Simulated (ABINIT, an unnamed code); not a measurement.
# A GW run on TlCl (Fm-3m) in ABINIT, with inputs changed

Aim: change inputs of a GW run on TlCl (Fm-3m) and see what moves.

Calculated with ABINIT 10.8.3; LDA and many-body steps on it, plane waves.

## Step 1: The structure

The structure is cubic, space group Fm-3m (No. 225). Conventional cell: a = 6.439 Å, b = 6.439 Å, c = 6.439 Å, α = 90.00°, β = 90.00°, γ = 90.00°. Nearest to Tl lie 6 Cl at 3.22 Å. Nearest to Cl lie 6 Tl at 3.22 Å. Farther neighbours and most contacts between anions are not listed.

As a file:

```cif
data_structure
_symmetry_space_group_name_H-M 'P 1'
_symmetry_Int_Tables_number 1
_cell_length_a 4.5531
_cell_length_b 4.5531
_cell_length_c 4.5531
_cell_angle_alpha 60.000
_cell_angle_beta 60.000
_cell_angle_gamma 60.000
_cell_volume 66.74
loop_
_atom_site_label
_atom_site_type_symbol
_atom_site_fract_x
_atom_site_fract_y
_atom_site_fract_z
_atom_site_occupancy
Tl1 Tl 0.00000 0.00000 0.00000 1
Cl2 Cl 0.50000 0.50000 0.50000 1
```

The cell and positions are those that the Materials Project relaxed with its own functionals (PBE, PBE+U or r2SCAN), kept fixed. This is not the form that TlCl usually takes at ambient conditions. Spin-orbit coupling is left out unless a step names it.

## Step 2: Screening, 4×4×4 mesh, 91 bands, screening to 141.5 eV

This step: ABINIT 10.8.3; RPA screening on LDA, plane waves, norm-conserving pseudopotentials.

The RPA dielectric matrix is built and inverted for each q.

Contents of run.abi:

```
acell 3*1.0 Angstrom
rprim 
  0.000000000000 3.219550764400 3.219550764400
  3.219550764400 0.000000000000 3.219550764400
  3.219550764400 3.219550764400 0.000000000000
ntypat 2
znucl 81 17
natom 2
typat 1 2
xred 
  0.000000000000 0.000000000000 0.000000000000
  0.500000000000 0.500000000000 0.500000000000
pp_dirpath "pseudos"
pseudos "Tl.upf, Cl.upf"
ecut 27
ngkpt 4 4 4
nshiftk 1
shiftk 0 0 0
kptopt 1
chksymbreak 0
istwfk *1
occopt 1
irdwfk 1
optdriver 3
nband 91
ecuteps 5.2
inclvkb 2
awtr 1
symchi 1
indata_prefix "in"
outdata_prefix "out"
tmpdata_prefix "tmp"
```

Run with:

```console
OMP_NUM_THREADS=1 mpirun -n 4 abinit run.abi > log
```

What it wrote:

```text
.Version 10.8.3 of ABINIT. v10.8.2 released Aug 2026.

 Symmetries : space group Fm -3 m (#225); Bravais cF (face-center cubic)
[... echo of the input left out ...]
== DATASET  1 ==================================================================
-   mpi_nproc: 4, omp_nthreads: 1 (-1 if OMP is not activated)

--- !DatasetInfo
iteration_state: {dtset: 1, }
dimensions: {natom: 2, nkpt: 8, mband: 91, nsppol: 1, nspinor: 1, nspden: 1, mpw: 3042, }
cutoff_energies: {ecut:  27.0, pawecutdg:  -1.0, }
electrons: {nelect:   2.00000000E+01, charge:   0.00000000E+00, occopt:   1.00000000E+00, tsmear:   1.00000000E-02, }

 SCREENING: Calculation of the susceptibility and dielectric matrices

 Based on a program developped by R.W. Godby, V. Olevano, G. Onida, and L. Reining.
 Incorporated in ABINIT by V. Olevano, G.-M. Rignanese, and M. Torrent.
.Using double precision arithmetic ; gwpc =  8

[... cell and pseudopotentials left out ...]
--------------------------------------------------------------------------------

 ==== K-mesh for the wavefunctions ====
 Number of points in the irreducible wedge :     8
[... list of points left out ...]
 Together with 48 symmetry operations and time-reversal symmetry
 yields    64 points in the full Brillouin Zone.

 ==== Q-mesh for the screening function ====
 Number of points in the irreducible wedge :     8
[... list of points left out ...]
 Together with 48 symmetry operations and time-reversal symmetry
 yields    64 points in the full Brillouin Zone.

 setmesh: FFT mesh size selected  =    30x   30x   30
          total number of points  =        27000

 vcoul_init : cutoff-mode = AUXILIARY_FUNCTION
 q-points for optical limit:   1
     1)      0.000010    0.000020    0.000030

- screening: taking advantage of time-reversal symmetry
- Maximum band index for partially occupied states nbvw = 10
- Remaining bands to be divided among processors   nbcw = 81
- Number of bands treated by each node ~20

 Number of electrons calculated from density =   20.0000; Expected =   20.0000
 average of density, n =  0.044404
 r_s =    1.7519
 omega_plasma =   20.3266 [eV]

 calculating chi0 at frequencies [eV] :
  1    0.000000E+00    0.000000E+00
  2    0.000000E+00    2.032658E+01

--------------------------------------------------------------------------------
  q-point number  1        q = ( 0.000000, 0.000000, 0.000000) [r.l.u.]
--------------------------------------------------------------------------------
[... chi0 elements left out ...]
 For q-point:  0.000010 0.000020 0.000030
  dielectric constant =   4.5159
  dielectric constant without local fields =   5.5423

  Average fulfillment of the sum rule on Im[epsilon] for q-point    1 :     79.62  [%]
[... wings left out ...]
  q-point number  2        q = ( 0.250000, 0.000000, 0.000000) [r.l.u.]
--------------------------------------------------------------------------------
[... chi0 elements left out ...]
  Average fulfillment of the sum rule on Im[epsilon] for q-point    2 :    107.48  [%]

 [... 6 further q-points ...]
```

Wall time 57 s (4 MPI ranks of Arm Neoverse N1, shared host); peak memory 0.8 GiB.

This step gave:

| Item | Value |
| --- | --- |
| ε∞ with local fields, on this mesh, along the program's q direction | 4.516 |
| the same without local fields | 5.542 |
| plasma frequency | 20.33 eV |
| plane waves in the screening matrix | 259 |

Local fields lower ε∞ by 19 %.

## Step 3: Base

The self-energy is evaluated for the states that the input lists, and the levels follow from it, in one-shot runs by the linearised quasiparticle equation.

This step: G0W0 on LDA, plane waves, norm-conserving pseudopotentials.

Changes to run.abi since step 2:

```diff
@@ -23,8 +23,17 @@
 irdwfk 1
-optdriver 3
+optdriver 4
 nband 91
+gwcalctyp 0
+ecutsigx 27
+symsigma 1
+nkptgw 2
+kptgw 
+  0.5000000000 0.0000000000 0.0000000000
+  0.0000000000 0.0000000000 0.0000000000
+bdgw 
+  8 13
+  8 13
 ecuteps 5.2
-inclvkb 2
-awtr 1
-symchi 1
+irdscr 1
+ppmodel 1
 indata_prefix "in"
```

What it wrote:

```text
.Version 10.8.3 of ABINIT. v10.8.2 released Aug 2026.

 Symmetries : space group Fm -3 m (#225); Bravais cF (face-center cubic)
[... echo of the input left out ...]
== DATASET  1 ==================================================================
-   mpi_nproc: 4, omp_nthreads: 1 (-1 if OMP is not activated)

--- !DatasetInfo
iteration_state: {dtset: 1, }
dimensions: {natom: 2, nkpt: 8, mband: 91, nsppol: 1, nspinor: 1, nspden: 1, mpw: 3042, }
cutoff_energies: {ecut:  27.0, pawecutdg:  -1.0, }
electrons: {nelect:   2.00000000E+01, charge:   0.00000000E+00, occopt:   1.00000000E+00, tsmear:   1.00000000E-02, }

 SIGMA: Calculation of the GW corrections

 Based on a program developped by R.W. Godby, V. Olevano, G. Onida, and L. Reining.
 Incorporated in ABINIT by V. Olevano, G.-M. Rignanese, and M. Torrent.
.Using double precision arithmetic ; gwpc =  8

[... cell and pseudopotentials left out ...]
--------------------------------------------------------------------------------

 ==== K-mesh for the wavefunctions ====
 Number of points in the irreducible wedge :     8
[... list of points left out ...]
 Together with 48 symmetry operations and time-reversal symmetry
 yields    64 points in the full Brillouin Zone.

 ==== Q-mesh for screening function ====
 Number of points in the irreducible wedge :     8
[... list of points left out ...]
 Together with 48 symmetry operations and time-reversal symmetry
 yields    64 points in the full Brillouin Zone.

 vcoul_init : cutoff-mode = AUXILIARY_FUNCTION
 q-points for optical limit:   1
     1)      0.000010    0.000020    0.000030
 setmesh: FFT mesh size selected  =    45x   45x   45
          total number of points  =        91125

 Number of electrons calculated from density =   20.0000; Expected =   20.0000
 average of density, n =  0.044404
 r_s =    1.7519
 omega_plasma =   20.3266 [eV]

 === KS Band Gaps ===
  >>>> For spin  1
   Minimum direct gap =   2.1755 [eV], located at k-point      :   0.5000  0.0000  0.0000
   Fundamental gap    =   2.1755 [eV], Top of valence bands at :   0.5000  0.0000  0.0000
                                       Bottom of conduction at :   0.5000  0.0000  0.0000
 SIGMA fundamental parameters:
 PLASMON POLE MODEL  1
 number of plane-waves for SigmaX                 2975
 number of plane-waves for SigmaC and W            259
 number of plane-waves for wavefunctions          2975
 number of bands                                    91
 number of independent spin polarizations            1
 number of spinorial components                      1
 number of k-points in IBZ                           8
 number of q-points in IBZ                           8
 number of symmetry operations                      48
 number of k-points in BZ                           64
 number of q-points in BZ                           64
 number of frequencies for dSigma/dE                 9
 frequency step for dSigma/dE [eV]                0.25
 number of omega for Sigma on real axis              0
 max omega for Sigma on real axis  [eV]           0.00
 zcut for avoiding poles [eV]                     0.10

 EPSILON^-1 parameters (SCR file):
 dimension of the eps^-1 matrix on file            259
 dimension of the eps^-1 matrix used               259
 number of plane-waves for wavefunctions          2975
 number of bands                                    91
 number of q-points in IBZ                           8
 number of frequencies                               2
 number of real frequencies                          1
 number of imag frequencies                          1

 matrix elements of self-energy operator (all in [eV])

 Perturbative Calculation

--- !SelfEnergy_ee
iteration_state: {dtset: 1, }
kpoint     : [   0.500,    0.000,    0.000, ]
spin       : 1
KS_gap     :    2.175
QP_gap     :    3.798
Delta_QP_KS:    1.622
data: !SigmaeeData |
     Band     E0 <VxcDFT>   SigX SigC(E0)      Z dSigC/dE  Sig(E)    E-E0       E
        8  -0.881 -13.991 -18.257   2.957   0.769  -0.300 -14.998  -1.008  -1.888
        9  -0.881 -13.991 -18.257   2.957   0.769  -0.300 -14.998  -1.008  -1.888
       10   0.742 -14.388 -17.213   1.525   0.789  -0.267 -15.414  -1.026  -0.285
       11   2.917  -8.435  -5.073  -2.644   0.831  -0.204  -7.839   0.596   3.513
       12   5.337  -9.489  -5.756  -2.769   0.825  -0.212  -8.694   0.795   6.132
       13   5.337  -9.489  -5.756  -2.769   0.825  -0.212  -8.694   0.795   6.132

--- !SelfEnergy_ee
iteration_state: {dtset: 1, }
kpoint     : [   0.000,    0.000,    0.000, ]
spin       : 1
KS_gap     :    8.549
QP_gap     :   10.493
Delta_QP_KS:    1.944
data: !SigmaeeData |
     Band     E0 <VxcDFT>   SigX SigC(E0)      Z dSigC/dE  Sig(E)    E-E0       E
[...]
11   7.496 -10.428  -6.253  -3.119   0.806  -0.240  -9.576   0.852   8.348
       12   7.496 -10.428  -6.253  -3.119   0.806  -0.240  -9.576   0.852   8.348
       13   7.496 -10.428  -6.253  -3.119   0.806  -0.240  -9.576   0.852   8.348

== END DATASET(S) ==============================================================
================================================================================

 -outvars: echo values of variables after computation  --------
           etotal      0.0000000000E+00
            nband          91
             nkpt           8
          spgroup         225
 [... the other variables as echoed above ...]

 Calculation completed.
```

Wall time 23 s (4 MPI ranks); peak memory 0.85 GiB; 90 s of CPU time.

Numbers from this step:

```yaml
g0w0_gap_on_the_points_computed: 3.798 eV
starting_gap_on_the_mesh: 2.175 eV
k_of_the_valence_top: 0.5, 0, 0
k_of_the_conduction_bottom: 0.5, 0, 0
z_at_the_valence_top: 0.789
z_at_the_conduction_bottom: 0.831
least_direct_g0w0_gap_on_the_computed_points: 3.798 eV
```

The gap on the mesh goes from 2.18 eV to 3.80 eV, a correction of +1.62 eV.

## Step 4: Exchange cutoff

Changes to run.abi since step 3:

```diff
@@ -26,3 +26,3 @@
 gwcalctyp 0
-ecutsigx 27
+ecutsigx 4
 symsigma 1
```

What it wrote:

```text
.Version 10.8.3 of ABINIT. v10.8.2 released Aug 2026.

 Symmetries : space group Fm -3 m (#225); Bravais cF (face-center cubic)
[... echo of the input left out ...]
== DATASET  1 ==================================================================
-   mpi_nproc: 4, omp_nthreads: 1 (-1 if OMP is not activated)

--- !DatasetInfo
iteration_state: {dtset: 1, }
dimensions: {natom: 2, nkpt: 8, mband: 91, nsppol: 1, nspinor: 1, nspden: 1, mpw: 3042, }
cutoff_energies: {ecut:  27.0, pawecutdg:  -1.0, }
electrons: {nelect:   2.00000000E+01, charge:   0.00000000E+00, occopt:   1.00000000E+00, tsmear:   1.00000000E-02, }

 SIGMA: Calculation of the GW corrections

 Based on a program developped by R.W. Godby, V. Olevano, G. Onida, and L. Reining.
 Incorporated in ABINIT by V. Olevano, G.-M. Rignanese, and M. Torrent.
.Using double precision arithmetic ; gwpc =  8

[... cell and pseudopotentials left out ...]
--------------------------------------------------------------------------------

 ==== K-mesh for the wavefunctions ====
 Number of points in the irreducible wedge :     8
[... list of points left out ...]
 Together with 48 symmetry operations and time-reversal symmetry
 yields    64 points in the full Brillouin Zone.

 ==== Q-mesh for screening function ====
 Number of points in the irreducible wedge :     8
[... list of points left out ...]
 Together with 48 symmetry operations and time-reversal symmetry
 yields    64 points in the full Brillouin Zone.

 vcoul_init : cutoff-mode = AUXILIARY_FUNCTION
 q-points for optical limit:   1
     1)      0.000010    0.000020    0.000030
 setmesh: FFT mesh size selected  =    27x   27x   27
          total number of points  =        19683

 Number of electrons calculated from density =   20.0000; Expected =   20.0000
[...]
number of omega for Sigma on real axis              0
 max omega for Sigma on real axis  [eV]           0.00
 zcut for avoiding poles [eV]                     0.10

 EPSILON^-1 parameters (SCR file):
 dimension of the eps^-1 matrix on file            259
 dimension of the eps^-1 matrix used               169
 number of plane-waves for wavefunctions          2975
 number of bands                                    91
 number of q-points in IBZ                           8
 number of frequencies                               2
 number of real frequencies                          1
 number of imag frequencies                          1

 matrix elements of self-energy operator (all in [eV])

 Perturbative Calculation

--- !SelfEnergy_ee
iteration_state: {dtset: 1, }
kpoint     : [   0.500,    0.000,    0.000, ]
spin       : 1
KS_gap     :    2.175
QP_gap     :    3.539
Delta_QP_KS:    1.364
data: !SigmaeeData |
     Band     E0 <VxcDFT>   SigX SigC(E0)      Z dSigC/dE  Sig(E)    E-E0       E
        8  -0.881 -13.991 -17.885   2.978   0.771  -0.296 -14.697  -0.706  -1.587
        9  -0.881 -13.991 -17.885   2.978   0.771  -0.296 -14.697  -0.706  -1.587
       10   0.742 -14.388 -16.817   1.556   0.791  -0.264 -15.078  -0.691   0.051
[...]
--- !SelfEnergy_ee
iteration_state: {dtset: 1, }
kpoint     : [   0.000,    0.000,    0.000, ]
spin       : 1
KS_gap     :    8.549
QP_gap     :   10.407
Delta_QP_KS:    1.859
data: !SigmaeeData |
     Band     E0 <VxcDFT>   SigX SigC(E0)      Z dSigC/dE  Sig(E)    E-E0       E
[...]
12   7.496 -10.428  -6.057  -3.125   0.807  -0.240  -9.422   1.006   8.502
       13   7.496 -10.428  -6.057  -3.125   0.807  -0.240  -9.422   1.006   8.502

== END DATASET(S) ==============================================================
================================================================================

 -outvars: echo values of variables after computation  --------
           etotal      0.0000000000E+00
            nband          91
             nkpt           8
          spgroup         225
 [... the other variables as echoed above ...]

 Calculation completed.
```

Run time: 12 s. Hardware: 4 MPI ranks; peak memory 0.65 GiB; 47 s of CPU time.

This step gave:

```
G0W0 gap on the points computed              : 3.539 eV
starting gap on the mesh                     : 2.175 eV
k of the valence top                         : 0.5, 0, 0
k of the conduction bottom                   : 0.5, 0, 0
Z at the valence top                         : 0.791
Z at the conduction bottom                   : 0.831
least direct G0W0 gap on the computed points : 3.539 eV
```

(Continued in part 2 of 2.)

[Paths, hosts, dates, memory and timing lines, banners, echoed tables and standing remarks are left out of the program output.]

[Logs are printed without paths, hosts, clocks, repeated set-up lines and the standing remarks that a program may print on its own settings, such as how far it seeks lower states.]

[Runs of the session that timed out or met a known fault of the program may be left out.]

[Hosts, paths, dates, database ids (printed as entryN), source tags and the programs' standing remarks are cut or masked in the printed files.]

[G0W0 gaps are taken among the corrected bands and points alone; a level outside them can change the order at an edge.]

[Where the unnamed code stands beside ABINIT at settings called matched, ABINIT's density can come from a denser mesh and the files from another edition; pairs whose starting gaps differed by over 0.03 eV were left out, so agreement reads better than it is.]
